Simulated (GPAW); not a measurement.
**BeTe: optical spectrum from first principles**

Wanted: where BeTe starts to absorb, how strongly, and its refractive index. The cell comes from an older database entry, whose edges can differ from later determinations, mostly by under a per cent.

Method: DFT, PBE, plane-wave PAW (GPAW data sets), scalar-relativistic, RPA, optical limit, in GPAW 26.7.0.

Report form: the programs' logs are mostly left out.

The database entry behind the starting cell differs from later determinations by our own check (an axis about 1.5 % short against later determinations), so it need not match the best structure at ambient conditions.

**1. The structure**

The structure is cubic, space group F-43m (No. 216). Conventional cell: a = 5.540 Å, b = 5.540 Å, c = 5.540 Å, α = 90.00°, β = 90.00°, γ = 90.00°. Nearest to Te lie 4 Be at 2.40 Å. Nearest to Be lie 4 Te at 2.40 Å. Farther neighbours and most contacts between anions are not listed.

As a file:

```cif
data_structure
_symmetry_space_group_name_H-M 'P 1'
_symmetry_Int_Tables_number 1
_cell_length_a 3.9174
_cell_length_b 3.9174
_cell_length_c 3.9174
_cell_angle_alpha 60.000
_cell_angle_beta 60.000
_cell_angle_gamma 60.000
_cell_volume 42.51
loop_
_atom_site_label
_atom_site_type_symbol
_atom_site_fract_x
_atom_site_fract_y
_atom_site_fract_z
_atom_site_occupancy
Te1 Te 0.75000 0.75000 0.75000 1
Be2 Be 0.00000 0.00000 0.00000 1
```

**2. Ground state**

The self-consistent density comes first; it also tells whether there is a gap, which decides the occupations and the need for a Drude term.

This step: DFT, PBE, plane-wave PAW (GPAW data sets), scalar-relativistic, ground state (GPAW 26.7.0).

The input, gs.py:

```python
from ase import Atoms
from ase.dft.bandgap import bandgap
from gpaw import GPAW, PW, FermiDirac

atoms = Atoms(['Te', 'Be'],
              cell=[[0.000000000000, 2.770000000000, 2.770000000000],
                    [2.770000000000, 0.000000000000, 2.770000000000],
                    [2.770000000000, 2.770000000000, 0.000000000000]],
              scaled_positions=[[0.750000000000, 0.750000000000, 0.750000000000],
                                [0.000000000000, 0.000000000000, 0.000000000000]],
              pbc=[True, True, True])
atoms.calc = GPAW(mode=PW(500), xc='PBE', kpts={'size': (7, 7, 7), 'gamma': True},
                  occupations=FermiDirac(0.05), maxiter=150, txt='gs.txt')
print('energy (eV)', atoms.get_potential_energy())
print('Fermi level (eV)', atoms.calc.get_fermi_level())
print('valence electrons', atoms.calc.get_number_of_electrons())
print('gap (eV)', bandgap(atoms.calc, output=None)[0])
print('direct gap (eV)', bandgap(atoms.calc, direct=True, output=None)[0])
atoms.calc.write('gs.gpw')
```

On the command line:

```console
> OMP_NUM_THREADS=1 python gs.py
```

It took 5 s on 1 thread of Intel Xeon at 2.70GHz, shared host; peak memory 0.13 GiB.

Numbers from this step:

- energy: -7.602 eV
- Fermi energy: 6.489 eV
- gap on the k-mesh: 1.920 eV
- direct gap on the mesh: 3.585 eV
- electrons: 8

There is a gap, 1.92 eV on this mesh (points off the mesh can give less), so no carriers' term is needed.

**3. Bands for the response**

The response needs many more empty bands than the density does.

This step: DFT, PBE, plane-wave PAW (GPAW data sets), scalar-relativistic, bands at fixed density (GPAW 26.7.0).

The input, nscf.py:

```python
from ase.dft.bandgap import bandgap
from gpaw import GPAW, FermiDirac

calc = GPAW('gs.gpw').fixed_density(kpts={'size': (11, 11, 11), 'gamma': True}, nbands=32, convergence={'bands': 26},
                                    occupations=FermiDirac(0.001), txt='nscf.txt')
print('gap (eV)', bandgap(calc, output=None)[0])
print('direct gap (eV)', bandgap(calc, direct=True, output=None)[0])
print('top band over the Fermi level (eV)', min(calc.get_eigenvalues(kpt=k)[25] for k in range(len(calc.get_ibz_k_points()))) - calc.get_fermi_level())
calc.write('full.gpw', mode='all')
```

On the command line:

```console
> OMP_NUM_THREADS=1 python nscf.py
```

The job ended after 41 s (1 thread; peak memory 0.18 GiB).

This step gave:

| Item | Value |
| --- | --- |
| gap on the k-mesh | 1.883 eV |

**4. Dielectric function, RPA**

Local fields let the induced charge screen the field inside the cell, which as a rule lowers ε, most along directions where the density is uneven.

This step: DFT, PBE, plane-wave PAW (GPAW data sets), scalar-relativistic, RPA, optical limit (GPAW 26.7.0).

The input, df.py:

```python
from gpaw.response.df import DielectricFunction

df = DielectricFunction('full.gpw', frequencies={'type': 'nonlinear', 'domega0': 0.03, 'omega2': 8},
                        ecut=50,
                        eta=0.15,
                        nbands=26,
                        txt='df.txt')
for direction in ['x', 'z']:
    df.get_dielectric_function(xc='RPA', direction=direction, filename=f'df_{direction}.csv')
```

On the command line:

```console
> OMP_NUM_THREADS=1 python df.py
```

Run time: 5.5 s. Hardware: 1 thread; peak memory 0.19 GiB.

This step gave:

```
electronic dielectric constant ε∞, mean over x, y and z (by symmetry where fewer were run) : 7.032
main peak of Im epsilon, first axis                                                        : 5.071 eV
```

The Im ε, E ∥ x or z has structure finer than the step of the table below, so its rows give means over 0.25 eV, whole bins alone (the curve runs from 0 to 14.0 eV). Peaks (eV: height): 5.077: 21.3, 5.867: 17.5.

Values under the direct gap are tails of Lorentzian lines. Im ε, E ∥ x or z against photon energy; means over each step:

photon energy (eV), Im ε, E ∥ x or z and a bar:
```
     0.25        0.0 
     0.50        0.0 
     0.75        0.0 
     1.00        0.1 
     1.25        0.1 
     1.50        0.1 
     1.75        0.1 
     2.00        0.2 
     2.25        0.2 
     2.50        0.3 
     2.75        0.4 #
     3.00        0.5 #
     3.25        0.8 #
     3.50        1.5 ##
     3.75        3.4 #####
     4.00        6.0 #########
     4.25        8.0 ############
     4.50        9.7 ###############
     4.75       13.6 #####################
     5.00       19.7 ##############################
     5.25       17.2 ##########################
     5.50       13.5 ####################
     5.75       15.6 ########################
     6.00       15.6 ########################
     6.25       11.7 ##################
     6.50        9.1 ##############
     6.75        6.4 ##########
     7.00        4.5 #######
     7.25        4.0 ######
     7.50        4.0 ######
     7.75        5.2 ########
     8.00        4.7 #######
     8.25        4.1 ######
     8.50        3.6 #####
     8.75        2.5 ####
     9.00        2.1 ###
     9.25        1.8 ###
     9.50        1.8 ###
     9.75        2.0 ###
    10.00        2.1 ###
    10.25        1.7 ###
    10.50        1.6 ##
    10.75        1.6 ##
    11.00        1.4 ##
    11.25        1.4 ##
    11.50        1.2 ##
    11.75        1.1 ##
    12.00        1.0 ##
    12.25        0.9 #
    12.50        0.8 #
    12.75        0.8 #
    13.00        0.8 #
    13.25        0.8 #
    13.50        0.8 #
    13.75        0.7 #
```

Table of Re ε, E ∥ x or z by photon energy:

```
photon energy (eV)  Re ε, E ∥ x or z
               0.0              7.03
               0.5              7.08
               1.0              7.24
               1.5              7.53
               2.0              8.00
               2.5              8.74
               3.0              9.98
               3.5              12.5
               4.0              14.2
               4.5              13.8
               5.0              10.3
               5.5              1.35
               6.0             -3.98
               6.5             -5.94
               7.0             -4.45
               7.5             -1.89
               8.0             -3.31
               8.5             -3.50
               9.0             -2.65
               9.5             -1.68
              10.0             -1.70
              10.5             -1.25
              11.0             -1.26
              11.5             -1.17
              12.0            -0.955
              12.5            -0.726
              13.0            -0.554
              13.5            -0.511
```

The Im ε, E ∥ x or z has structure finer than the step of the table below, so its rows give means over 0.5 eV, whole bins alone (the curve runs from 0 to 14.0 eV). Peaks (eV: height): without local fields 5.03: 26.1, 5.82: 20.5; with local fields 5.08: 21.3, 5.87: 17.5.

Values under the direct gap are tails of Lorentzian lines. Table of Im ε, E ∥ x or z by photon energy; means over each step:

| photon energy (eV) | without local fields | with local fields |
| --- | --- | --- |
| 0.5 | 0.0376 | 0.0312 |
| 1.0 | 0.0803 | 0.0665 |
| 1.5 | 0.135 | 0.112 |
| 2.0 | 0.215 | 0.177 |
| 2.5 | 0.352 | 0.288 |
| 3.0 | 0.662 | 0.534 |
| 3.5 | 2.13 | 1.69 |
| 4.0 | 7.51 | 5.93 |
| 4.5 | 13.1 | 9.98 |
| 5.0 | 22.8 | 18.3 |
| 5.5 | 17.1 | 14.3 |
| 6.0 | 16.3 | 15.1 |
| 6.5 | 8.79 | 9.09 |
| 7.0 | 4.79 | 4.69 |
| 7.5 | 4.82 | 4.21 |
| 8.0 | 4.64 | 4.75 |
| 8.5 | 3.13 | 3.53 |
| 9.0 | 1.97 | 2.09 |
| 9.5 | 1.88 | 1.86 |
| 10.0 | 1.89 | 2.00 |
| 10.5 | 1.53 | 1.59 |
| 11.0 | 1.33 | 1.42 |
| 11.5 | 1.10 | 1.23 |
| 12.0 | 0.907 | 1.00 |
| 12.5 | 0.780 | 0.821 |
| 13.0 | 0.764 | 0.798 |
| 13.5 | 0.753 | 0.818 |

Refractive index n and extinction k against photon energy:

| photon energy (eV) | n | k |
| --- | --- | --- |
| 0.0 | 2.65 | 0 |
| 0.5 | 2.66 | 0.00584 |
| 1.0 | 2.69 | 0.0123 |
| 1.5 | 2.74 | 0.0202 |
| 2.0 | 2.83 | 0.0310 |
| 2.5 | 2.96 | 0.0479 |
| 3.0 | 3.16 | 0.0813 |
| 3.5 | 3.54 | 0.211 |
| 4.0 | 3.85 | 0.801 |
| 4.5 | 3.91 | 1.22 |
| 5.0 | 4.07 | 2.49 |
| 5.5 | 2.69 | 2.43 |
| 6.0 | 2.47 | 3.18 |
| 6.5 | 1.58 | 2.90 |
| 7.0 | 0.969 | 2.32 |
| 7.5 | 1.10 | 1.76 |
| 8.0 | 1.10 | 2.13 |
| 8.5 | 0.874 | 2.06 |
| 9.0 | 0.603 | 1.74 |
| 9.5 | 0.636 | 1.44 |
| 10.0 | 0.705 | 1.48 |
| 10.5 | 0.607 | 1.27 |
| 11.0 | 0.535 | 1.24 |
| 11.5 | 0.503 | 1.19 |
| 12.0 | 0.463 | 1.08 |
| 12.5 | 0.413 | 0.947 |
| 13.0 | 0.459 | 0.874 |
| 13.5 | 0.499 | 0.872 |

Table of reflectivity at normal incidence, E ∥ x or z by photon energy; read off at these points:

```
photon energy (eV)  reflectivity at normal incidence, E ∥ x or z (%)
             0.000                                              20.5
             0.250                                              20.5
             0.500                                              20.6
             0.750                                              20.8
             1.000                                              21.0
             1.250                                              21.3
             1.500                                              21.7
             1.750                                              22.2
             2.000                                              22.8
             2.250                                              23.6
             2.500                                              24.5
             2.750                                              25.6
             3.000                                              27.0
             3.250                                              28.9
             3.500                                              31.4
             3.750                                              34.4
             4.000                                              36.3
             4.250                                              37.6
             4.500                                              38.9
             4.750                                              43.1
             5.000                                              49.0
             5.125                                              51.4
             5.250                                              49.6
             5.500                                              44.9
             5.750                                              47.1
             6.000                                              55.4
             6.250                                              56.6
             6.500                                              58.1
             6.750                                              61.5
             7.000                                              58.2
             7.250                                              50.3
             7.500                                              41.4
             7.750                                              39.9
             8.000                                              50.8
             8.250                                              46.9
             8.500                                              55.0
             8.704                                              58.3
             8.750                                              57.4
             9.000                                              56.8
             9.250                                              50.3
             9.500                                              46.6
             9.750                                              39.5
            10.000                                              44.8
            10.250                                              47.6
            10.306                                              47.7
            10.500                                              42.2
            10.750                                              43.1
            11.000                                              45.2
            11.250                                              41.8
            11.500                                              45.4
            11.750                                              44.8
            12.000                                              44.0
            12.250                                              45.5
            12.500                                              42.9
            12.750                                              39.4
            13.000                                              36.6
            13.250                                              34.5
            13.500                                              33.6
            13.750                                              39.7
```

Optical constants at common wavelengths, from n + ik = √ε:

| wavelength (nm) | n | k | R (%) | 1/α |
| --- | --- | --- | --- | --- |
| 1550 | 2.68 | 0.010 | 20.8 | 13 µm |
| 800 | 2.75 | 0.021 | 21.8 | 3.0 µm |
| 633 | 2.82 | 0.030 | 22.7 | 1.7 µm |
| 532 | 2.91 | 0.041 | 23.8 | 1.0 µm |
| 450 | 3.05 | 0.061 | 25.6 | 583 nm |
| 365 | 3.44 | 0.160 | 30.3 | 182 nm |
| 308 | 3.85 | 0.831 | 36.4 | 29 nm |

Below the direct gap, k and the depth come from the tails of the Lorentzian lines, not from transitions.

Rows near the edge hang on the gap, which this functional as a rule makes too small, and phonon-assisted absorption is left out.

**5. Results**

```json
{
 "electronic dielectric constant ε∞, mean over x, y and z (by symmetry where fewer were run) (RPA)": "7.03",
 "main peak of Im epsilon, first axis": "5.07 eV"
}
```

What this shows: At this level (PBE, RPA) BeTe has ε∞ = 7.03 and n = 2.68 at 1550 nm, and Im ε peaks at 5.1 eV. On the mesh the gap is 1.88 eV and the least direct gap 3.58 eV, so on this mesh the band edges lie at different points. Local fields change the static value along x from 7.92 to 7.03 (-11 %). Distinct maxima of Im ε, read by a parabola through the highest points, lie at 5.07 eV (21), 5.87 eV (17) and 7.83 eV (5.7). Excitons and phonon-assisted transitions are missing; PBE gaps are as a rule too small, which pulls the onset down and ε∞ up. Spin-orbit coupling is left out although heavy atoms are present. The sum runs over mesh points, so small or evenly spaced maxima can still be ripples of the mesh.

[Machine, clock and banner lines and Python warnings are left out of the logs.]

[Logs are printed without paths, hosts, clocks, repeated set-up lines and the standing remarks that a program may print on its own settings, such as how far it seeks lower states.]

[Hosts, paths, dates, database ids (printed as entryN), source tags and the programs' standing remarks are cut or masked in the printed files.]
